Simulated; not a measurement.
# H (I4/mmm, 2 atoms in the cell): cost and accuracy of phonon frequencies, part 2 of 3

Which level is worth its cost for the vibrations of H (I4/mmm, 2 atoms in the cell)?

DFT PBEsol, scalar-relativistic, plane waves, PAW (the session's first sound run).

So far. Step 5 (Tight relaxation): The largest force component left is 0.63 meV/Å and the pressure is 0.003 GPa, within the tolerances set. The cell now holds 14.17 Å³/atom.

**6. Phonons at this level, cutoff 420 eV, level PBEsol, PAW**

Phonons at the base level, against which the other rungs are read.

Contents of input.yaml:

```yaml
crystal:
  lattice:
    - [-1.7780787993, 1.7780787993, 2.2411275478]
    - [1.7780787993, -1.7780787993, 2.2411275478]
    - [1.7780787993, 1.7780787993, -2.2411275478]
  atoms:
    - { symbol: H, position: [0.9153093121, 0.9153093121, 0.0] }
    - { symbol: H, position: [0.0846906879, 0.0846906879, 0.0] }
kpoints:
  mp_grid: { grid: [8, 8, 8] }
hamiltonian:
  xc: pbesol
scf:
  occupations: { method: fixed }
output:
  eigenvalues: true
phonons:
  method: dfpt
  dielectric: true
  rigid_motions: translations
  raman: true
  qmesh: [2, 2, 2]
  temperatures: { t_max: 1000, t_step: 50 }
  qpath:
    path:
      - [[0.0, 0.0, 0.0], [0.0, 0.0, 0.5], [0.25, 0.25, 0.25], [0.0, 0.5, 0.0], [0.0, 0.0, 0.0], [0.5, 0.5, -0.5], [0.40736526, 0.59263474, -0.40736526]]
      - [[-0.40736526, 0.40736526, 0.40736526], [0.0, 0.0, 0.0]]
      - [[0.0, 0.0, 0.5], [-0.31473052, 0.31473052, 0.5]]
      - [[0.5, 0.5, -0.31473052], [0.5, 0.5, -0.5]]
    npoints: 10
```

Command:

```console
$ dft run input.yaml --threads 4 --pin off --max-ram 7168MiB --backend cpu --events-out ev --progress --plain --runs-dir out
```

Numbers of over 12 decimals in the logs are rounded to 6 here.

Output:

```text
[...]
Crystal: 2 atoms, lattice volume = 28.342 Å³
Basis set: ecut = 420 eV, 551 PW (Γ), exchange–correlation on 48×48×48 points (8 copies of the dense FFT grid, shifted against one another)
Bands: 5, of which v1, the nominal top of the filled ones, is band 1 counted from 1 (0 counted from 0)
Symmetry: 16 space group operations
k-points: 150 of 512 (irreducible under 2 space group operations, time reversal used)
[...]
SCF iter   1: F=—  HF=-31.232938 eV  |F-HF|=—  |Δ(HF+E_count)|=         —  Δρ=3.07e-3  dr2=1.76e-3  ethr=1.77e-3  ⟨swp⟩=3.4  Hψ=5545  notcnv=0  defer=253
[...]
SCF iter   6: F=-31.232866 eV  HF=-31.232866 eV  |F-HF|=1.07e-13  |Δ(HF+E_count)|=  2.44e-10  Δρ=4.64e-8  dr2=3.73e-13  ethr=1.54e-12  ⟨swp⟩=4.3  Hψ=4150  notcnv=0
SCF 1 converged in 6 iterations: F = -31.232866 eV  dr2 = 3.73e-13
[...]
NSCF: frozen V_eff on 2 k-points
DFPT response loops at Γ: preconditioner auto → none (the input reference at scf.mixing.eps_inf says where Resta's filter doesn't serve); β = 0.50; Broyden in place of MSR1
── the response to a field inside a basis, on 8×8×8 k-points: an SCF that follows is theirs, and a resumed run solves both again ──
Bands: 2, of which v1, the nominal top of the filled ones, is band 1 counted from 1 (0 counted from 0)
k-points: 56 of 512
[...]
Eigensolver: Dense (56 Hₖ)
SCF iter   1: F=—  HF=-31.234012 eV  |F-HF|=—  |Δ(HF+E_count)|=         —  Δρ=3.11e-4  dr2=5.42e-6  ethr=1.00e-1
[...]
SCF iter   4: F=-31.234018 eV  HF=-31.234018 eV  |F-HF|=4.25e-12  |Δ(HF+E_count)|=   1.87e-8  Δρ=1.67e-7  dr2=2.38e-12  ethr=4.52e-10
SCF 1 converged in 4 iterations: F = -31.234018 eV  dr2 = 2.38e-12
[...]
SCF converged after 6 iterations
Free energy (F): -31.232866 eV
[...]
Internal energy: -31.232866 eV  (E = F + TS)
E sigma→0 (E₀):  -31.232866 eV
Fermi energy:    -8.229052 eV
[...]
--- Band table (eV; the first three rows and the last of 150) ---
[...]
--- Phonons (Γ-DFPT): 2 representative perturbations + reference, on 150 of 512 k-points (Σ response iterations 8) ---
  k mesh reduced under 2 symmetry operations, with k and −k counted as one. Each operation leaves every solved perturbation unchanged. A smaller set is not considered because the run solves the response to a homogeneous field
  ASR residual: 2.727e-5 → 0.000e0 eV/Å²; symmetrization residual: 8.694e-8 eV/Å²
  ASR residual per site (eV/Å²): 2.73e-5 2.73e-5
  Γ frequencies (cm⁻¹): 0.00 0.00 0.00 153.60 153.60 4227.73
  ε∞ (high-frequency dielectric tensor):
        1.398813    -0.000000     0.000000
        0.000000     1.398813     0.000000
        0.000000     0.000000     1.562054
  ε⁰ (static dielectric tensor: ions relaxed, cell fixed):
        1.398813    -0.000000     0.000000
        0.000000     1.398813     0.000000
        0.000000     0.000000     1.562054
  ε⁰ − ε∞ (ionic part):
        0.000000     0.000000     0.000000
        0.000000     0.000000     0.000000
        0.000000     0.000000     0.000000
  softest optical mode at Γ: 153.60 cm⁻¹; the repairs (sum rule, projections) moved no ω² at Γ by more than (2.74 cm⁻¹)²
  Born effective charges Z* (e; rows j = field, columns β = displacement):
    site 0:
         0.00000    0.00000    0.00000
         0.00000    0.00000    0.00000
         0.00000    0.00000    0.00000
    site 1:
         0.00000    0.00000    0.00000
         0.00000    0.00000    0.00000
         0.00000    0.00000    0.00000
  Z* charge neutrality: 1.700e-5 e pre-enforcement
  k-mesh period / interband length: 26.9 Å / 0.70 Å = 38.46 at k = (0.0000, -0.5000, 0.0000), direct gap 9.556 eV — 14 or more, which is no proof of convergence
  Raman tensors (in the event stream and the table raman_tensors.tsv): an entry may err by 1.4e-2 Å², one of the second-order susceptibility by 7.9e-21 pm/V (basis, points and sum rule); their sum over the sites missed zero by 2.220e-16 Å² ahead of its enforcement
  optical modes at Γ without the LO–TO term, one row a degenerate level:
      ω (cm⁻¹)  modes    IR ((D/Å)²/amu)  static Raman (Å⁴/amu)  depolarisation
        153.60      2             0.0000                27.3837           0.750
       4227.73      1             0.0000               341.9354           0.037
  optical modes at Γ + LO–TO along q̂ = [1.0000, 0.0000, 0.0000]:
      ω (cm⁻¹)  modes    IR ((D/Å)²/amu)  static Raman (Å⁴/amu)  depolarisation
        153.60      2             0.0000                27.3837           0.750
       4227.73      1             0.0000               341.9354           0.037
  optical modes at Γ + LO–TO along q̂ = [0.0000, 1.0000, 0.0000]:
      ω (cm⁻¹)  modes    IR ((D/Å)²/amu)  static Raman (Å⁴/amu)  depolarisation
        153.60      2             0.0000                27.3837           0.750
       4227.73      1             0.0000               341.9354           0.037
  optical modes at Γ + LO–TO along q̂ = [0.0000, 0.0000, 1.0000]:
      ω (cm⁻¹)  modes    IR ((D/Å)²/amu)  static Raman (Å⁴/amu)  depolarisation
        153.60      2             0.0000                27.3837           0.750
       4227.73      1             0.0000               341.9354           0.037
--- Phonons (arbitrary-q DFPT): 4 irreducible q on the 2×2×2 mesh ---
  q = [0.0000, 0.0000, 0.0000] (star 1, of the zone-centre solve; hermiticity 3.76e-9, symmetrization 1.88e-9): -0.00 0.00 0.00 153.60 153.60 4227.73
  q = [0.0000, 0.0000, -0.5000] (star 2, 2 solved perturbations in 245 linear systems a pass and spin channel, the states on 150 of 512 k-point pairs; hermiticity 4.09e-8, symmetrization 3.19e-8): -124.65 73.39 86.40 98.43 211.23 4234.53
  q = [0.0000, -0.5000, 0.0000] (star 4, 3 solved perturbations on 150 of 512 k-point pairs; hermiticity 6.21e-8, symmetrization 5.62e-8): 58.84 64.38 79.22 104.37 177.87 4234.17
[...]
sum rule: each row above includes the acoustic sum rule's correction from the zone centre's row sums; it moved no ω² by more than (2.71 cm⁻¹)²
  mesh force constants: q→R imaginary residual 0.00e0; ASR residual 2.727e-5 → 0.000e0 eV/Å²; symmetrization residual 1.421e-14 eV/Å²
  interpolated dispersion: 94 rows × 6 modes
  density of states and harmonic sums: on the 22×22×24 q-mesh, interpolated from the force constants of a 2×2×2 supercell (no non-analytic term)
  largest difference from the sums on the solved wave vectors: F 3.05e-2 eV, S 3.19e-5 and C_V 3.15e-6 eV/K
  zero-point energy: 0.288872 eV/cell   skipped modes (ω ≤ 0): 2578, of them read as no rigid motion or as one in doubt: 2575 (8.578e-1 modes/cell left out, lowest -124.65 cm⁻¹)   left out of the sums: 1.43e-1 of the cell's modes: C_V's classical limit lies that fraction below 3 k_B per atom; for a crystal, a wire or a layer, F and S can be off by more, and a phonons.interpolated_qmesh denser along its periods is the remedy for the sampling
```

Elapsed: 14 s, on 4 threads of Arm Neoverse N1, shared host; peak memory 0.44 GiB.

Numbers from this step:

```yaml
sum_rule_residual_before_enforcement: 2.73e-5 eV/Å²
miss_of_the_charge_sum_rule: 1.70e-5 e
lowest_frequency_on_the_path: -124.7 cm⁻¹
point_group: 4/mmm
highest_frequency_on_the_path_or_at_a_solved_wavevector: 4243 cm⁻¹
highest_optical_mode_at_the_zone_centre_no_lo_to_term: 4228 cm⁻¹
lowest_optical_zone_centre_mode: 153.6 cm⁻¹
mean_high_frequency_dielectric_constant: 1.453
largest_born_charge_third_of_the_trace: 0 e
mean_static_dielectric_constant: 1.453
top_of_the_zone_centre_spectrum_with_the_field: 4228 cm⁻¹
lowest_mode_on_the_q_mesh_acoustic_modes_at_gamma_apart: -124.7 cm⁻¹
```

Patterns of degenerate modes are one choice out of their space. Modes at Γ:

| mode | frequency (cm⁻¹) | symmetry |
| --- | --- | --- |
| 1 | 0.0 | acoustic |
| 2 | 0.0 | acoustic |
| 3 | 0.0 | acoustic |
| 4 | 153.6 | Eg |
| 5 | 153.6 | Eg |
| 6 | 4227.7 | A1g |

Displacements in mode 4 (153.6 cm⁻¹), the largest set to 1:
```
H1   0.00  1.00  0.00
H2   0.00 -1.00  0.00
```

Displacements in mode 6 (4227.7 cm⁻¹), the largest set to 1:
```
H1   0.00  0.00 -1.00
H2   0.00  0.00  1.00
```

Interpolated from a 2×2×2 q mesh, rough between the solved points. Phonon branches along the path, in cm⁻¹:

| point | branch 1 | branch 2 | branch 3 | branch 4 | branch 5 | branch 6 |
| --- | --- | --- | --- | --- | --- | --- |
| Γ | 0 | 0 | 0 | 154 | 154 | 4228 |
| halfway | -10 | 52 | 70 | 89 | 185 | 4231 |
| X | -125 | 73 | 86 | 98 | 211 | 4234 |
| halfway | -107 | 60 | 86 | 135 | 206 | 4234 |
| P | -51 | -51 | 86 | 183 | 183 | 4234 |
| halfway | -36 | 24 | 89 | 152 | 180 | 4234 |
| N | 59 | 64 | 79 | 104 | 178 | 4234 |
| halfway | 32 | 37 | 74 | 125 | 168 | 4231 |
| Γ | 0 | 0 | 0 | 154 | 154 | 4228 |
| halfway | -57 | -57 | 89 | 146 | 146 | 4235 |
| M | -112 | -112 | 86 | 86 | 128 | 4243 |
| halfway | -112 | -103 | 85 | 87 | 126 | 4243 |
| S | -110 | -70 | 82 | 89 | 124 | 4242 |
| jump to S0 | -110 | -70 | 82 | 89 | 124 | 4242 |
| halfway | 51 | 56 | 65 | 78 | 167 | 4233 |
| Γ | 0 | 0 | 0 | 154 | 154 | 4228 |
| jump to X | -125 | 73 | 86 | 98 | 211 | 4234 |
| halfway | -122 | 76 | 95 | 96 | 180 | 4236 |
| R | -116 | 58 | 82 | 90 | 122 | 4241 |
| jump to G′ | -116 | 58 | 82 | 90 | 122 | 4241 |
| halfway | -113 | -90 | 85 | 87 | 126 | 4242 |
| M | -112 | -112 | 86 | 86 | 128 | 4243 |

The phonon branches as a text plot (rows in cm⁻¹; labels by their first letter):

```
   4152 |********************************************************
   3970 |
   3788 |
   3606 |
   3424 |
   3242 |
   3060 |
   2878 |
   2696 |
   2514 |
   2332 |
   2150 |
   1968 |
   1786 |
   1604 |
   1422 |
   1240 |
   1058 |
    876 |
    694 |
    512 |
    330 |
    148 |********************************************************
    -34 |********************************************************
         Γ       X    P    N       Γ        M S|S      Γ|X  R|G M
```

Optical modes at the zone centre, without and with the macroscopic field of the longitudinal modes; each column is sorted by frequency, so a row need not hold one and the same mode. Modes with and without the field, by row:

| rank among optical modes | no field (cm⁻¹) | q along (1, 0, 0) (cm⁻¹) |
| --- | --- | --- |
| 1 | 153.6 | 153.6 |
| 2 | 153.6 | 153.6 |
| 3 | 4228 | 4228 |

High-frequency dielectric tensor:

```
1.40 0.00 0.00
0.00 1.40 0.00
0.00 0.00 1.56
```

The Born charge (rows field, columns displacement) vanishes on all sites.

Activity x (w_L - w)^4 (n + 1)/w, 532 nm, 300 K; modes without the macroscopic field alone. Lines of the Raman spectrum (strongest = 100):

| position (cm⁻¹) | label | relative intensity |
| --- | --- | --- |
| 154 | Eg | 100 |
| 4228 | A1g | 8.8 |

Acoustic zeros apart, the lowest mode solved is imaginary, 124.7i cm⁻¹, so the energy falls along it.

**7. Relaxation at the next level, cutoff 420 eV, level LDA, PAW**

LDA is the simplest rung. It overbinds, so a smaller cell is to be expected. The cell is relaxed at this level first, starting from the base cell; the level goes from PBEsol, PAW to LDA, PAW.

This step: DFT LDA, scalar-relativistic, plane waves, PAW.

input.yaml, the sections that differ from step 6:

```yaml
hamiltonian:
  xc: lda
output:
  forces: true
  stress: true
  eigenvalues: true
relax:
  adjacent_minimum: "off"
  f_tol: 0.001
  max_steps: 60
  cell: { stress_tol: 0.01 }
# crystal, kpoints, scf: as in step 6
# phonons: removed
```

Output:

```text
[...]
Crystal: 2 atoms, lattice volume = 28.342 Å³
Basis set: ecut = 420 eV, 551 PW (Γ)
Bands: 5, of which v1, the nominal top of the filled ones, is band 1 counted from 1 (0 counted from 0)
Symmetry: 16 space group operations
[...]
k-points: 59 of 512
[...]
P = ⅓ Tr σ = -0.0042 GPa (-0.042 kbar)
--- Band table (eV; the first three rows and the last of 59) ---
[...]
--- Relaxed structure (22 steps of the walk, 20 accepted, 3 SCFs on fresh bases) ---
[...]
cell:  # Å, volume = 15.3530 Å³
    - [-1.409510, 1.409510, 1.931955]
    - [1.409510, -1.409510, 1.931955]
    - [1.409510, 1.409510, -1.931955]
  atoms:
    - { symbol: H, position: [0.900225, 0.900225, 0] }
    - { symbol: H, position: [0.099775, 0.099775, 0] }
[key lines of the parts left out:]
SCF converged after 4 iterations
Free energy (F): -31.067675 eV
Fermi energy:    -6.129435 eV
```

Wall time 7.5 s (4 threads); peak memory 0.25 GiB; 22 s of CPU time.

The steps of the relaxation (22 of 25):

| step | energy less that of the first step (eV) | largest force component (eV/Å) | pressure (GPa) | volume (Å³) |
| --- | --- | --- | --- | --- |
| 1 | 0.0000 | 0.3321 | -0.10 | 28.34 |
| 2 | -0.0058 | 0.0298 | -0.54 | 27.43 |
| 3 | -0.0183 | 0.2473 | -1.03 | 24.56 |
| 4 | -0.0359 | 0.1931 | -0.96 | 21.00 |
| 6 | -0.0545 | 0.1795 | 0.85 | 15.07 |
| 7 | -0.0553 | 0.0707 | 0.37 | 15.51 |
| 8 | -0.0553 | 0.0061 | 0.02 | 15.95 |
| 9 | -0.0551 | 0.0097 | -0.04 | 16.10 |
| 10 | -0.0551 | 0.0101 | -0.05 | 16.13 |
| 11 | -0.0551 | 0.0719 | 0.17 | 16.09 |
| 12 | -0.0552 | 0.0007 | -0.02 | 16.11 |
| 14 | -0.0553 | 0.0025 | 0.00 | 16.04 |
| 15 | -0.0553 | 0.0000 | 0.00 | 16.03 |
| 16* | -0.0514 | 0.0033 | -0.21 | 16.03 |
| 17 | -0.0529 | 0.0151 | 0.02 | 15.33 |
| 18 | -0.0527 | 0.0002 | 0.02 | 15.42 |
| 19 | -0.0527 | 0.0004 | 0.00 | 15.47 |
| 20* | -0.0518 | 0.0008 | -0.04 | 15.47 |
| 22 | -0.0520 | 0.0206 | 0.06 | 15.35 |
| 23 | -0.0520 | 0.0002 | -0.01 | 15.37 |
| 24 | -0.0520 | 0.0000 | 0.00 | 15.35 |
| 25* | -0.0518 | 0.0002 | 0.00 | 15.35 |

Relaxation steps marked * repeat the geometry before them on a plane-wave basis chosen anew for their cell, so energy and pressure can jump there. Other such steps can lie between the rows shown. Relaxation steps 11, 22 were tried and not accepted.

The run keeps the 16 symmetry operations that it works with, so distortions that break them were not tested.

| cell as run | before | after | change |
| --- | --- | --- | --- |
| a (Å) | 3.368 | 2.776 | -17.6 % |
| b (Å) | 3.368 | 2.776 | -17.6 % |
| c (Å) | 3.368 | 2.776 | -17.6 % |
| α (°) | 116.28 | 118.97 | +2.3 % |
| β (°) | 116.28 | 118.97 | +2.3 % |
| γ (°) | 96.58 | 91.79 | -5.0 % |
| volume (Å³/atom) | 14.17 | 7.68 | -45.8 % |

The atoms that moved most (Å, as changes of fractional coordinates times the final cell):

| atom | dx | dy | dz | length |
| --- | --- | --- | --- | --- |
| H1 | 0.000 | 0.000 | -0.058 | 0.058 |
| H2 | 0.000 | 0.000 | 0.058 | 0.058 |

The relaxed structure:

```xyz
2
Lattice="-1.4095 1.4095 1.9320 1.4095 -1.4095 1.9320 1.4095 1.4095 -1.9320" Properties=species:S:1:pos:R:3 pbc="T T T"
H     0.0000    0.0000    3.4784
H     0.0000    0.0000    0.3855
```

Numbers from this step:

```
pressure           : -0.004201 GPa
gap on the k-mesh  : 7.184 eV
volume per atom    : 7.677 Å³
direct gap on mesh : 7.700 eV
```

The volume is 7.68 Å³/atom, -45.8 % against the base level.

The cell shrank by 45.8 % in volume. From the first step to the last the energy fell by 0.052 eV, across changes of basis, and the largest move was 0.06 Å (H1 and 1 other atom alike).

**8. Phonons at this level, cutoff 420 eV, level LDA, PAW**

Phonons at this level's own cell.

Contents of input.yaml:

```yaml
crystal:
  lattice:
    - [-1.4095101104, 1.4095101104, 1.9319552933]
    - [1.4095101104, -1.4095101104, 1.9319552933]
    - [1.4095101104, 1.4095101104, -1.9319552933]
  atoms:
    - { symbol: H, position: [0.9002249218, 0.9002249218, 0.0] }
    - { symbol: H, position: [0.0997750782, 0.0997750782, 0.0] }
kpoints:
  mp_grid: { grid: [8, 8, 8] }
hamiltonian:
  xc: lda
scf:
  occupations: { method: fixed }
output:
  eigenvalues: true
phonons:
  method: dfpt
  dielectric: true
  rigid_motions: translations
  raman: true
  qmesh: [2, 2, 2]
  temperatures: { t_max: 1000, t_step: 50 }
  qpath:
    path:
      - [[0.0, 0.0, 0.0], [0.0, 0.0, 0.5], [0.25, 0.25, 0.25], [0.0, 0.5, 0.0], [0.0, 0.0, 0.0], [0.5, 0.5, -0.5], [0.38307064, 0.61692936, -0.38307064]]
      - [[-0.38307064, 0.38307064, 0.38307064], [0.0, 0.0, 0.0]]
      - [[0.0, 0.0, 0.5], [-0.26614129, 0.26614129, 0.5]]
      - [[0.5, 0.5, -0.26614129], [0.5, 0.5, -0.5]]
    npoints: 10
```

Output:

```text
[...]
Crystal: 2 atoms, lattice volume = 15.353 Å³
Basis set: ecut = 420 eV, 315 PW (Γ), exchange–correlation on 40×40×40 points (8 copies of the dense FFT grid, shifted against one another)
Bands: 5, of which v1, the nominal top of the filled ones, is band 1 counted from 1 (0 counted from 0)
Symmetry: 16 space group operations
k-points: 150 of 512 (irreducible under 2 space group operations, time reversal used)
[...]
4084.66      1             0.0000               747.3722           0.041
  optical modes at Γ + LO–TO along q̂ = [0.0000, 0.0000, 1.0000]:
      ω (cm⁻¹)  modes    IR ((D/Å)²/amu)  static Raman (Å⁴/amu)  depolarisation
        215.98      2             0.0000                74.5819           0.750
       4084.66      1             0.0000               747.3722           0.041
--- Phonons (arbitrary-q DFPT): 4 irreducible q on the 2×2×2 mesh ---
[...]
interpolated dispersion: 94 rows × 6 modes
[...]
[key lines of the parts left out:]
SCF converged after 6 iterations
Free energy (F): -31.067675 eV
Fermi energy:    -6.129437 eV
```

Elapsed: 11 s, on 4 threads; peak memory 0.36 GiB.

The highest optical mode at the zone centre (no LO-TO term) is 4084.7 cm⁻¹, -143.1 cm⁻¹ against the base run, at a volume -45.8 % from the base. Acoustic zeros apart, the lowest mode solved is imaginary, 204.8i cm⁻¹, so the energy falls along it.

(Continued in part 3 of 3.)

[Logs are printed without paths, hosts, clocks, repeated set-up lines and the standing remarks that a program may print on its own settings, such as how far it seeks lower states.]

[Hosts, paths, dates, database ids (printed as entryN), source tags and the programs' standing remarks are cut or masked in the printed files.]
